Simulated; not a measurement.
# Charge state −1 of S_Cd in CdS (P6_3mc), part 2 of 2

Aim: the structure, spin and electronic states of S_Cd in CdS (P6_3mc) with charge −1. The model is a cell of 72 host atoms with 1 Cd taken out and 1 S put in.

Plane-wave PAW DFT, r2SCAN; relaxation and single points of a defect supercell at fixed charge in a uniform background.

So far. Step 2 (Geometry, r2SCAN): Among the atoms that came to bonding distance: S35–S38 2.08 Å (from 2.54).

## 3. Single point on the relaxed structure

Level of this step: plane-wave PAW DFT, r2SCAN; single point of a charged defect supercell on the structure relaxed with r2SCAN; PAW set soft_1.

Defect states can disperse in a cell of this size, so the energy is taken again at a 2×2×2 shifted mesh, on the relaxed structure. This run also reports how far each state near the gap is spread, and the spin density at the nuclei.

The sampling is now a 2×2×2 shifted mesh.

Contents of qm1_M1.point/input.yaml:

```yaml
crystal:
  checkpoint: "../qm1_M1.relax.run"
  host: checkpoint
total_charge: -1
basis:
  ecutwfc: 500
  xc_grid: 2
hamiltonian:
  xc: r2scan
  pseudopotentials: { kind: paw, paw: { folder: soft_1 } }
kpoints:
  mp_grid: { grid: [2, 2, 2], shift: [0.5, 0.5, 0.5] }
magnetization:
  spin_polarized: true
  initial_magnetization: 1
  spin_locking: { lock_magnetization: hard }
scf:
  occupations: { method: fermi_dirac, width: 0.01 }
  max_iter: 80
output:
  forces: true
  eigenvalues: true
  charged_corrections:
    epsilon: [6.29, 6.29, 6.38]
    static_epsilon: [9.82, 9.82, 10.49]
    defect_position: [0.444444, 0.555556, 0.500053]
  eigenstates: { localisation: true }
  populations: true
  efg: {}
checkpoint:
  read: "../qm1_M1.relax.run"
  write: "../qm1_M1.point.run"
  compress: false
  write_wavefunctions: false
  write_every: 100000
```

Launch:

```bash
$ dft run input.yaml --threads 6 --pin off --max-ram 37683MiB --backend cuda --events-out ev --progress --plain --runs-dir out
```

Numbers of over 12 decimals in the logs are rounded to 6 here.

What it wrote:

```text
[...]
crystal.checkpoint: the structure is that of <dir>, a `relax` run, at its step 17: its result, under r2scan at a charge of -1 e; 72 atoms read, 0 with a starting moment; crystal.structure_sha256 for this input is
Cd: output.efg is read without spin–orbit coupling, which moves field gradients at and beside such atoms by some per cent and up to a factor of two; PAW files take it under magnetization.noncollinear and magnetization.spin_orbit
[...]
concurrent solve slots: 4 of 6 are kept, ahead of what memory takes: no pass of the eigensolver takes more rounds on 4
[...]
GPU FFT provider: cuFFT
GPU libraries: cuBLAS 13.8.2, cuFFT 12.4.0, cuSOLVER 12.3.4
Crystal: 72 atoms, lattice volume = 1829.072 Å³
Basis set: ecut = 500 eV, 46549 PW (Γ), exchange–correlation on 192×192×200 points (8 copies of the dense FFT grid, shifted against one another)
Bands: 555, of which v1, the nominal top of the filled ones, is band 462 counted from 1 (461 counted from 0)
Symmetry: 1 space group operations
[...]
k-points: 4 of 8 (time reversal used)
[...]
Stability of the state it starts from, as read at its close in the collinear treatment: not read, because the mixer in use, unlike msr1, does not test its closes by its own steps (another_mixer); its run was given moments
Starting moments: Σ|m| = 1 μB on 72 of 72 sites; this step starts from the density that it was given
[...]
GPU buffer pool allocated for 921600 grid points (all kernels)
[...]
SCF iter  10: F=-322950.559945 eV  HF=-322950.559945 eV  |F-HF|=1.02e-8  |Δ(HF+E_count)|=   5.53e-8  Δρ=4.91e-7 (↑4.75e-7 ↓4.91e-7)  dr2=1.50e-8  dr2_τ=1.51e-10  dr2_m=5.25e-10  M=1.000 μB ∫|m|=1.151 μB  ethr=9.91e-12  ⟨swp⟩=4.1  Hψ=13236  notcnv=0
SCF 1 converged in 10 iterations: F = -322950.559945 eV  dr2 = 1.50e-8
[...]
this state was not tested for a lower state beside it, because the mixer in use, unlike msr1, does not test its closes by its own steps (another_mixer; see scf.mixing.algorithm and scf.lower_state_search)
SCF converged after 10 iterations
Magnetization: 1.0000 μB (462.0000 up, 461.0000 down)
Absolute magnetization: 1.1526 μB (∫|ρ↑−ρ↓|, with the PAW one-centre terms)
[...]
Per-site moments (μB) at R_I (Å): [(-4.433523206961062e-6, 1.047357), (2.8457532894343823e-7, 1.043025), (0.000383973, 1.042341), [... 69 left out ...]
Free energy (F): -322950.559945 eV
[...]
Internal energy: -322950.559945 eV  (E = F + TS)
E sigma→0 (E₀):  -322950.559945 eV
Fermi energy:    7.383796 (↑ 7.674714, ↓ 7.383796) eV
[...]
--- Forces (eV/Å), atoms counted from 1 ---
  atom   1  Cd    -0.01723295     0.00869977     0.01711774
  atom   2  Cd     0.01859370    -0.01152197     0.01498228
  [... 6 atoms left out ...]
  atom   9  Cd    -0.01821125     0.00762843     0.00052065
  [... 1 atom left out ...]
  atom  11  S     -0.00109867    -0.04975009    -0.00053289
  [... 23 atoms left out ...]
  atom  35  S     -0.04397697     0.01752111    -0.01821353
  [... 1 atom left out ...]
  atom  37  Cd    -0.01737584     0.01104237     0.01516364
  atom  38  S      0.02338079    -0.00528063     0.00202282
  [... 1 atom left out ...]
  atom  40  S      0.00751147    -0.00655928    -0.00888704
  atom  41  Cd    -0.01632362     0.00898674     0.00822009
  [... 1 atom left out ...]
  atom  43  S      0.04010364     0.03198141    -0.00116254
  [... 2 atoms left out ...]
  atom  46  Cd     0.01346946    -0.00881911     0.01331068
  [... 23 atoms left out ...]
  atom  70  Cd     0.00554897    -0.01754630     0.00741112
  [... 2 atoms left out ...]
  max |Σ_I F_I| component: 2.77e-3 eV/Å
--- PAW observables at the nuclei: V_zz in 10²¹ V/m², potentials from the cell's mean, atoms counted from 1 ---
  [... 16 lines on atoms farther from the defect left out ...]
  atom   9  Cd V_zz =    -5.869084   η = 0.2792   by run symmetry: allowed
            electrostatic potential = -7704.113591 V   contact ρ = 1092708.358292 e/Å³   contact ρ_s (e/Å³): all electrons -0.096848, valence -0.094670
  [... 2 lines on atoms farther from the defect left out ...]
  atom  11  S  V_zz =    -5.298489   η = 0.2169   by run symmetry: allowed
[...]
atom  35  S  V_zz =   +13.227725   η = 0.5022   by run symmetry: allowed
[...]
atom  37  Cd V_zz =    -8.149753   η = 0.0676   by run symmetry: allowed
[...]
atom  38  S  V_zz =   -31.337044   η = 0.5931   by run symmetry: allowed
[...]
atom  40  S  V_zz =    -7.643833   η = 0.0622   by run symmetry: allowed
[...]
atom  41  Cd V_zz =    -5.459544   η = 0.3298   by run symmetry: allowed
[...]
atom  43  S  V_zz =    -3.577911   η = 0.2706   by run symmetry: allowed
[...]
atom  46  Cd V_zz =    -5.273515   η = 0.1982   by run symmetry: allowed
[...]
atom  70  Cd V_zz =    -6.172963   η = 0.2875   by run symmetry: allowed
[...]
F Makov-Payne    = n/a  (the rows are of the electrons' constant alone; dft place-levels tells what screens the charge)
[...]
--- Band table (eV; the first three rows and the last of 8) ---
[...]
[... further k-points left out ...]
--- Löwdin populations: 72 sites ---
  site symbol       q [e]    m [muB]
     0     Cd     18.7047     0.0000
     1     Cd     18.7039    -0.0000
  [... 6 atoms left out ...]
     8     Cd     18.7059    -0.0003
  [... 1 atom left out ...]
    10      S      6.9988     0.0723
  [... 23 atoms left out ...]
    34      S      6.5623     0.0847
  [... 1 atom left out ...]
    36     Cd     18.7115    -0.0001
    37      S      6.1646     0.6362
  [... 1 atom left out ...]
    39      S      7.0608     0.0015
    40     Cd     18.7102    -0.0007
  [... 1 atom left out ...]
    42      S      6.9868     0.1165
  [... 2 atoms left out ...]
    45     Cd     18.7093     0.0064
  [... 23 atoms left out ...]
    69     Cd     18.7104     0.0001
  [... 2 atoms left out ...]
  spilling = 0.007206 (of n_electrons = 923.000000)
```

Wall time 46 s (1 × NVIDIA H100 80GB HBM3 with 6 threads of AMD EPYC 7R13 (Zen 3), shared host); peak memory 5.9 GiB; 3.4 min of CPU time.

Under r2SCAN at a 2×2×2 shifted mesh the largest force component on this structure is 0.05 eV/Å.

From eigenstates.tsv, first k-point; energies on the run's zero. The participation number counts the atoms that a state is spread over, of 72; bands count from 0.

```csv
spin,band,energy (eV),occupation,participation,largest share on,share
down,455,5.845,1.00,37.2,S11,0.08
down,456,5.900,1.00,33.2,S40,0.08
down,457,5.960,1.00,40.1,S11,0.08
down,458,6.123,1.00,9.4,S40,0.29
down,459,6.231,1.00,7.7,S11,0.29
down,460,7.045,1.00,3.3,S38,0.52
down,461,7.723,0.00,3.2,S38,0.54
down,462,8.918,0.00,70.0,Cd65,0.02
down,463,9.430,0.00,58.7,Cd30,0.03
down,464,9.552,0.00,61.3,Cd34,0.03
down,465,9.736,0.00,66.7,Cd1,0.02
up,456,5.877,1.00,38.8,S40,0.07
up,457,5.934,1.00,33.9,S11,0.11
up,458,6.059,1.00,14.7,S11,0.20
up,459,6.141,1.00,12.4,S40,0.22
up,460,6.650,1.00,5.4,S38,0.35
up,461,6.881,1.00,3.7,S38,0.47
up,462,8.912,0.00,70.0,Cd65,0.02
up,463,9.422,0.00,58.7,Cd30,0.03
up,464,9.542,0.00,61.6,Cd34,0.03
up,465,9.731,0.00,66.9,Cd1,0.02
up,466,10.006,0.00,54.4,Cd30,0.04
```

Under r2SCAN at the first k-point of a 2×2×2 shifted mesh, the highest filled state is spin down, spread over 3 of 72 atoms, and the lowest empty one, 0.68 eV above it, is spin down, spread over 3 of 72 atoms.

Valence electrons by atom (Löwdin), nearest atoms first, with the excess over far atoms of the same element, which can also hold differences between inequivalent host sites (the log counts sites from 0):

```csv
atom,distance from the centre (Å),electrons,excess
S38,1.23,6.165,-0.958
S43,2.37,6.987,-0.135
S40,2.53,7.061,-0.061
S11,2.56,6.999,-0.123
S35,3.16,6.562,-0.560
Cd37,4.02,18.711,0.007
Cd46,4.02,18.709,0.005
Cd41,4.04,18.710,0.005
```

The largest moments in the atoms' spheres: S38 0.32, S43 0.09, S11 0.05, S35 0.05, S27 0.01, S59 0.01 μB.

Contact couplings A = (2/3) μ0 ge μB gN μN ρs / (2S h), for each element's most abundant magnetic isotope:

```csv
atom,isotope,distance from the centre (Å),contact spin density (e/Å³),A (MHz)
Cd62,111Cd,4.29,0.846,-119.3
Cd14,111Cd,4.16,0.729,-102.9
Cd46,111Cd,4.02,0.680,-96.0
Cd30,111Cd,4.34,0.498,-70.2
S43,33S,2.37,1.18,60.0
S38,33S,1.23,0.648,33.0
S11,33S,2.56,0.626,31.8
Cd41,111Cd,4.04,-0.187,26.4
Cd70,111Cd,4.05,-0.132,18.6
Cd9,111Cd,4.05,-0.0968,13.7
```

From the caveats of place-levels on the r2SCAN run of this state at a 2×2×2 shifted mesh, each cut to its opening words:

- charge −1 (1 μB): its displacements don't fall off away from the defect: farther atoms stand 0.036 Å off the host's places
- charge −1 (1 μB): flagged: stability check not made

## 4. Results

```yaml
charge: −1
total_moment: 1.00 μB, locked in the input
energy_gained_in_the_first_finished_relaxation_of_this_state_as_set_up: 2.61 eV, from the randomly displaced start
largest_displacement_from_the_ideal_sites: 1.23 Å
neighbours_of_s38: S 2.08, S 2.85, S 3.04, Cd 3.27, S 3.45, Cd 3.49 Å
move_of_s38_off_its_site: 1.23 Å
highest_filled_state_at_the_first_k_point: spin down, spread over 3 of 72 atoms
lowest_empty_state_at_the_first_k_point: 0.68 eV above it, spin down, spread over 3 of 72 atoms
largest_contact_hyperfine_coupling: -119 MHz (111Cd, Cd62)
```

In words: At charge −1 the cell relaxes by 2.61 eV from its start (a figure that depends in part on that start) in its first finished relaxation; after the last one (r2SCAN) atoms stand up to 1.23 Å from the ideal sites; at the first k-point the highest filled state is spread over 3 of 72 atoms and the lowest empty one lies 0.68 eV above it. place-levels (r2SCAN) holds charge −1 at 1 μB, and puts (0/−1) at 1.48 eV (no change of the lowest state) and (−1/−2) at 1.45 eV (no change of the lowest state) above the valence top, with a gap of 1.63 eV. The energy fell by 2.605 eV from the randomly displaced start; against the sites as typed, S38 ends farthest off, by 1.23 Å, once the mean shift is taken out. S38 ends 1.23 Å from where it was put, so the defect's name tells the start alone. Against a neutral run at the same places, place-levels reads the difference in charge as narrow (1.49 Å where it is widest against the cell, wide from 1.87 Å); the carrier so read can be that of either run. Limits: r2SCAN makes the gap too small and tends to spread out bound carriers; spin–orbit coupling, which can matter with heavy atoms, is left out.

[Logs are printed without paths, hosts, clocks, repeated set-up lines and the standing remarks that a program may print on its own settings, such as how far it seeks lower states.]

[Hosts, paths, dates, database ids (printed as entryN), source tags and the programs' standing remarks are cut or masked in the printed files.]

[A defect's name tells the site on which it was built; relaxed atoms can leave that site.]

[For some hosts the program warned that the k-mesh of the response run may be too coarse for force constants and the static dielectric constant; such warnings are not shown here.]
